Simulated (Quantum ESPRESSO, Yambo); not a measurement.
# FeS2 (Marcasite): G0W0 with Yambo, start to end, part 2 of 3

How does a plane-wave GW calculation on FeS2 (Marcasite) run from the first input to the gap?

Quantum ESPRESSO 7.5 and Yambo 5.3.0; PBE and many-body steps on it, plane waves. Known limits of the many-body steps: not at the basis limit; no spin polarisation; d states lean on the start; coarse k mesh.

So far. Step 2 (Ground state): The gap is indirect, with the least direct gap 0.29 eV higher. Step 3 (Bands along the symmetry lines): The gap is 0.787 eV, −0.050 eV from the run before at this level.

The database entry behind the starting cell differs from later determinations by our own check (an axis about 0.6 % short against later determinations), so it need not match the best structure at ambient conditions.

## Step 4: Empty states on the mesh, 4×2×4 mesh, 113 bands

Level of this step: DFT, PBE, plane waves, norm-conserving pseudopotentials (Quantum ESPRESSO).

The sums over transitions need many empty states on a uniform mesh; this step solves for them.

Contents of pw.in:

```
&control
  calculation = 'nscf'
  prefix = 'x'
  outdir = 'o'
  pseudo_dir = 'pseudo'
/
&system
  ibrav = 0
  nat = 6
  ntyp = 2
  ecutwfc = 82.0
  nbnd = 113
  force_symmorphic = .true.
/
&electrons
  conv_thr = 1e-9
  electron_maxstep = 80
  diago_full_acc = .true.
  diago_thr_init = 5e-6
/
ATOMIC_SPECIES
  Fe 55.845 Fe.upf
  S 32.06 S.upf
CELL_PARAMETERS angstrom
  4.4400000000 0.0000000000 0.0000000000
  0.0000000000 5.3900000000 0.0000000000
  0.0000000000 0.0000000000 3.3700000000
ATOMIC_POSITIONS crystal
  Fe 0.0000000000 0.0000000000 0.0000000000
  Fe 0.5000000000 0.5000000000 0.5000000000
  S 0.2030000000 0.3750000000 0.0000000000
  S 0.2970000000 0.8750000000 0.5000000000
  S 0.7970000000 0.6250000000 0.0000000000
  S 0.7030000000 0.1250000000 0.5000000000
K_POINTS automatic
  4 2 4 0 0 0
```

Launch:

```
$ OMP_NUM_THREADS=1 mpirun -n 4 pw.x -nk 4 -in pw.in > pw.out
```

Output:

```text
[banner, memory and clock lines left out]
Program PWSCF v.7.5 starts

     Atomic positions and unit cell read from directory:
     o/x.save/

     Message from routine setup:
     using ibrav=0 with symmetry is DISCOURAGED, use correct ibrav instead

     G-vector sticks info

     bravais-lattice index     =            0
     lattice parameter (alat)  =       8.3904  a.u.
     unit-cell volume          =     544.2497 (a.u.)^3
     number of atoms/cell      =            6
     number of atomic types    =            2
     number of electrons       =        56.00
     number of Kohn-Sham states=          113
     kinetic-energy cutoff     =      82.0000  Ry
     charge density cutoff     =     328.0000  Ry
     Exchange-correlation= PBE
                           (   1   4   3   4   0   0   0)

     celldm(1)=   8.390384  celldm(2)=   0.000000  celldm(3)=   0.000000
     celldm(4)=   0.000000  celldm(5)=   0.000000  celldm(6)=   0.000000

     crystal axes: (cart. coord. in units of alat)
               a(1) = (   1.000000   0.000000   0.000000 )
               a(2) = (   0.000000   1.213964   0.000000 )
               a(3) = (   0.000000   0.000000   0.759009 )

     reciprocal axes: (cart. coord. in units 2 pi/alat)
               b(1) = (  1.000000  0.000000  0.000000 )
               b(2) = (  0.000000  0.823748  0.000000 )
               b(3) = (  0.000000  0.000000  1.317507 )
     Pseudo is Norm-conserving + core correction, Zval = 16.0
     Generated using ONCVPSP code by D. R. Hamann
     Using radial grid of 1426 points,  6 beta functions with:
     Pseudo is Norm-conserving + core correction, Zval =  6.0
     Generated using ONCVPSP code by D. R. Hamann
     Using radial grid of 1146 points,  6 beta functions with:
     Fe               16.00    55.84500     Fe( 1.00)
     S                 6.00    32.06000     S ( 1.00)

      4 Sym. Ops., with inversion, found

   Cartesian axes

     site n.     atom                  positions (alat units)
         1        Fe     tau(   1) = (   0.0000000   0.0000000   0.0000000  )
         2        Fe     tau(   2) = (   0.5000000   0.6069820   0.3795045  )
         3        S      tau(   3) = (   0.2030000   0.4552365   0.0000000  )
         4        S      tau(   4) = (   0.2970000   1.0622185   0.3795045  )
         5        S      tau(   5) = (   0.7970000   0.7587275   0.0000000  )
         6        S      tau(   6) = (   0.7030000   0.1517455   0.3795045  )

     number of k points=    18
                       cart. coord. in units 2pi/alat
        k(    1) = (   0.0000000   0.0000000   0.0000000), wk =   0.0625000
        k(    2) = (   0.0000000   0.0000000   0.3293769), wk =   0.1250000
        k(    3) = (   0.0000000   0.0000000  -0.6587537), wk =   0.0625000
[...]
[... 6 further rows ...]
        k(   17) = (  -0.5000000  -0.4118738   0.3293769), wk =   0.1250000
        k(   18) = (  -0.5000000  -0.4118738  -0.6587537), wk =   0.0625000

     Dense  grid:    54623 G-vectors     FFT dimensions: (  50,  60,  40)

     The potential is recalculated from file :
     o/x.save/charge-density

     Starting wfcs are   36 randomized atomic wfcs +   77 random wfcs

     Band Structure Calculation

     End of band structure calculation

          k = 0.0000 0.0000 0.0000 (  6807 PWs)   bands (ev):

   -73.9049 -73.9046 -40.0984 -40.0975 -39.9713 -39.9712 -39.9165 -39.9156
    -4.1002  -1.6923   0.1407   0.8723   5.0422   6.5173   7.1523   7.7332
     8.5072   8.6394   8.9661   9.1154   9.2920  11.2935  11.3015  11.5892
[...]
[... 3 further rows ...]
[...]
60.9911

          k = 0.0000 0.0000 0.3294 (  6814 PWs)   bands (ev):

[...]
[... 3 further rows ...]
[...]
60.9889

          k = 0.0000 0.0000-0.6588 (  6846 PWs)   bands (ev):

[...]
41.4231  41.4231  42.2441  42.2441  42.8746  42.8746  44.1644  44.1644
     [... 3 further rows ...]
    56.2038  56.2038  57.9072  57.9073  58.0095  58.0095  61.0744  61.0745
    61.2042

          k = 0.0000-0.4119 0.0000 (  6806 PWs)   bands (ev):

     [... further k-points ...]

     highest occupied, lowest unoccupied level (ev):    12.7389   13.5674

     XML data file, pseudopotentials, collected wavefunctions
```

Wall time 38 s (4 MPI ranks of Arm Neoverse V1, shared host); peak memory 0.51 GiB; 2.5 min of CPU time.

Numbers from this step:

- gap: 0.8285 eV
- k of the valence top: 0.25, 0, 0.25
- k of the conduction bottom: 0, -0.5, -0.5
- least direct gap: 1.171 eV
- k points computed: 18
- lowest point of the top converged band, above the valence top: 47.19 eV

On this mesh the gap is 0.829 eV.

## Step 5: Conversion and set-up

This step: Yambo 5.3.0; conversion and set-up on PBE, plane waves, norm-conserving pseudopotentials.

The states are converted to the many-body program's format and the q mesh is built.

Launch:

```
$ (cd o/x.save; p2y > p2y.log; mv SAVE ../..); yambo > setup.log
```

Output:

```text
 Yambo, version 5.3.0

 [02] CORE Variables Setup
 =========================

  [02.01] Unit cells
  ==================

  Cell kind             :  Unknown
  Atoms in the cell     :  Fe  S
  number of Fe atoms    :  2
  number of S  atoms    :   4

  List of atomic masses
  Mass of Fe    :  55.84500
  Mass of S     :  32.06000

  List of atomic coordinates    : [cc]
  Fe1       :  0.000000  0.000000  0.000000  order 1
  Fe2       :  4.195192  5.092812  3.184189  order 2
  S1       :  1.703248  3.819609  0.000000  order 3
  S2       :  2.491944  8.912421  3.184189  order 4
  S3       :  6.687136  6.366015  0.000000  order 5
  S4       :  5.898440  1.273203  3.184189  order 6

  Alat factors          :   8.39038  10.18562   6.36838 [a.u.]
  Direct lattice volume :  544.2497 [a.u.]
  Direct lattice vectors:  A[ 1 ]  A[ 2 ]  A[ 3 ]
   A[ 1 ]:  1.000000  0.000000  0.000000  [iru]
   8.390384  0.000000  0.000000  [cc]
   A[ 2 ]:  0.000000  1.000000  0.000000  [iru]
    0.00000  10.18562   0.00000  [cc]
   A[ 3 ]:  0.000000  0.000000  1.000000  [iru]
   0.000000  0.000000  6.368377  [cc]

  Recip. lattice volume :  0.455765 [a.u.]
  Recip. lattice vectors:  B[ 1 ]  B[ 2 ]  B[ 3 ]
   B[ 1 ]:  1.000000  0.000000  0.000000  [iku]
   0.748856  0.000000  0.000000  [cc]
   B[ 2 ]:  0.000000  1.000000  0.000000  [iku]
   0.000000  0.616868  0.000000  [cc]
   B[ 3 ]:  0.000000  0.000000  1.000000  [iku]
   0.000000  0.000000  0.986623  [cc]

  [02.02] Symmetries
  ==================

  Inversion symmetry    : yes
  Spatial inversion     : yes
  Inversion index       :  3
  K-space Time-reversal : no
  Magnetic symmetries   : no
  Group table correct   : yes
  Symmetries units      :  [cc]

   [S 1]:  1.000000  0.000000  0.000000  0.000000  1.000000  0.000000  0.000000  0.000000  1.000000
   [S 2]: -1.000000  0.000000  0.000000  0.000000 -1.000000  0.000000  0.000000  0.000000  1.000000
   [S 3]: -1.000000  0.000000  0.000000  0.000000 -1.000000  0.000000  0.000000  0.000000 -1.000000
   [S 4]:  1.000000  0.000000  0.000000  0.000000  1.000000  0.000000  0.000000  0.000000 -1.000000

  [02.03] Reciprocal space
  ========================

  nG shells         :   7473
  nG charge         :   54623
  nG WFs            :   8413
  nC WFs            :   6852
  G-vecs. in first 80 shells:  [ Number ]
    1   3   5   9  11  15  17  21  29
    33   35   39   43   51   55   57   65   69
    71   75   79   83   87   95  103  111  113
[...]
365   373   377   385   389   397   405   409
  ...
  Shell energy in first 80 shells:  [ mHa ]
[...]
4676.54      4722.61      4756.58      4780.79      4851.06      4972.99      4991.06      5036.97      5141.46
    5163.25      5231.43      5243.29      5247.33      5271.45      5421.85      5501.98      5523.68      5567.74
[...]
K [14]         [rlu]: -0.500000  0.000000  0.250000
         WF components:   6842
  [... 3 further k-points ...]
  K [18]         [rlu]: -0.500000 -0.500000 -0.500000
         WF components:   6824

  [02.05] Energies & Occupations
  ==============================

  [X] === General ===
  [X] Electronic Temperature                        :  0.000000  0.000000 [eV K]
  [X] Bosonic    Temperature                        :  0.000000  0.000000 [eV K]
  [X] Finite Temperature mode                       : no
  [X] El. density                                   :  0.69436E+24 [cm-3]
  [X] Fermi Level                                   :  12.73885 [eV]

  [X] === Gaps and Widths ===
  [X] Conduction Band Min                           :  0.828547 [eV]
  [X] Valence Band Max                              :  0.000000 [eV]
  [X] Filled Bands                                  :  28
  [X] Empty Bands                                   :   29  113
  [X] Direct Gap                                    :  1.171307 [eV]
  [X] Direct Gap localized at k                     :   6
  [X] Indirect Gap                                  :  0.828547 [eV]
  [X] Indirect Gap between kpts                     :   8   6
  [X] Last valence band width                       :  0.925234 [eV]
  [X] 1st conduction band width                     :  0.947486 [eV]

  E @ K [ 1]:  [eV]
  -86.64370 -86.64347 -52.83722 -52.83633 -52.71018 -52.71003 -52.65535 -52.65448
[...]
occ @ K [ 1]
[...]
E @ K [ 2]:  [eV]
[...]
occ @ K [ 2]
[...]
E @ K [ 3]:  [eV]
[...]
occ @ K [ 3]
[...]
E @ K [ 8]:  [eV]
[...]
occ @ K [ 8]
[...]
E @ K [ 9]:  [eV]
[...]
occ @ K [ 9]
[...]
E @ K [10]:  [eV]
[...]
occ @ K [10]
[...]
E @ K [11]:  [eV]
[...]
occ @ K [11]
[...]
E @ K [12]:  [eV]
[...]
occ @ K [12]
[...]
E @ K [13]:  [eV]
[...]
occ @ K [13]
[...]
E @ K [14]:  [eV]
[...]
occ @ K [14]
[...]
[... 3 further k-points ...]
  E @ K [18]:  [eV]
[...]
occ @ K [18]
[...]
0.000000  0.000000  0.000000  0.000000  0.000000  0.000000  0.000000  0.000000
   0.000000  0.000000  0.000000  0.000000  0.000000  0.000000  0.000000  0.000000

 [03] Transferred momenta grid and indexing
 ==========================================

 IBZ Q-points                                      :  18
 BZ  Q-points                                      :   32

 K/Q-points units:
 rlu = crystal or reduced units; cc = cartesian coordinates; iku = interal k-units

 Q [ 1]         [rlu]:  0.000000  0.000000  0.000000
 Q [ 2]         [rlu]:  0.000000  0.000000  0.250000
 Q [ 3]         [rlu]:  0.000000  0.000000 -0.500000
[...]
Q [ 8]         [rlu]:  0.250000  0.000000  0.250000
 Q [ 9]         [rlu]:  0.250000  0.000000 -0.500000
 Q [10]         [rlu]:  0.250000 -0.500000  0.000000
     [... 6 further rows ...]
 Q [17]         [rlu]: -0.500000 -0.500000  0.250000
 Q [18]         [rlu]: -0.500000 -0.500000 -0.500000

  [03.01] X indexes
  =================

   [03.01.01] Sigma indexes
   ========================

 [06] Game Over & Game summary
```

(Part 2 of 3 ends here.)

[Paths, hosts, dates, memory and timing lines, banners, echoed tables and standing remarks are left out of the program output.]

[Logs are printed without paths, hosts, clocks, repeated set-up lines and the standing remarks that a program may print on its own settings, such as how far it seeks lower states.]

[Runs of the session that timed out or met a known fault of the program may be left out.]

[Hosts, paths, dates, database ids (printed as entryN), source tags and the programs' standing remarks are cut or masked in the printed files.]
